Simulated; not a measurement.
## Lattice dynamics of TiO2 (Anatase, I4_1/amd)

It takes space group I4_1/amd (No. 141, tetragonal). Conventional cell: a = 3.770 Å, b = 3.770 Å, c = 9.552 Å, α = 90.00°, β = 90.00°, γ = 90.00°. Nearest to Ti lie 6 O at 1.93 to 1.98 Å. Nearest to O lie 3 Ti at 1.93 to 1.98 Å. Farther neighbours and most contacts between anions are not listed.

* method: DFT PBEsol, scalar-relativistic, plane waves, PAW
* program: unnamed code
* settings of one run: cutoff 420 eV, 10×10×10 k-mesh, fixed occupations
* cost: 3 runs, 92 s in all on 4 threads of Arm Neoverse V2, shared host (the runs of this entry)
* notes: These are harmonic frequencies at zero temperature: anharmonic shifts, linewidths and thermal expansion are left out.
* space group after relaxation (within 0.01 Å): I4_1/amd
* volume per atom: 11.3 Å³
* gap on the k-mesh: 2.12 eV
* highest optical mode at the zone centre (no LO-TO term): 618 cm⁻¹
* lowest optical zone-centre mode: 134 cm⁻¹
* imaginary modes at Γ (the only wavevector solved): none

The structure is stable against zone-centre distortions, since no mode there is imaginary; other wavevectors were not solved, so zone-boundary instabilities are untested. Without the field, the optical modes at Γ span 134 to 618 cm⁻¹.

[Hosts, paths, dates, database ids (printed as entryN), source tags and the programs' standing remarks are cut or masked in the printed files.]
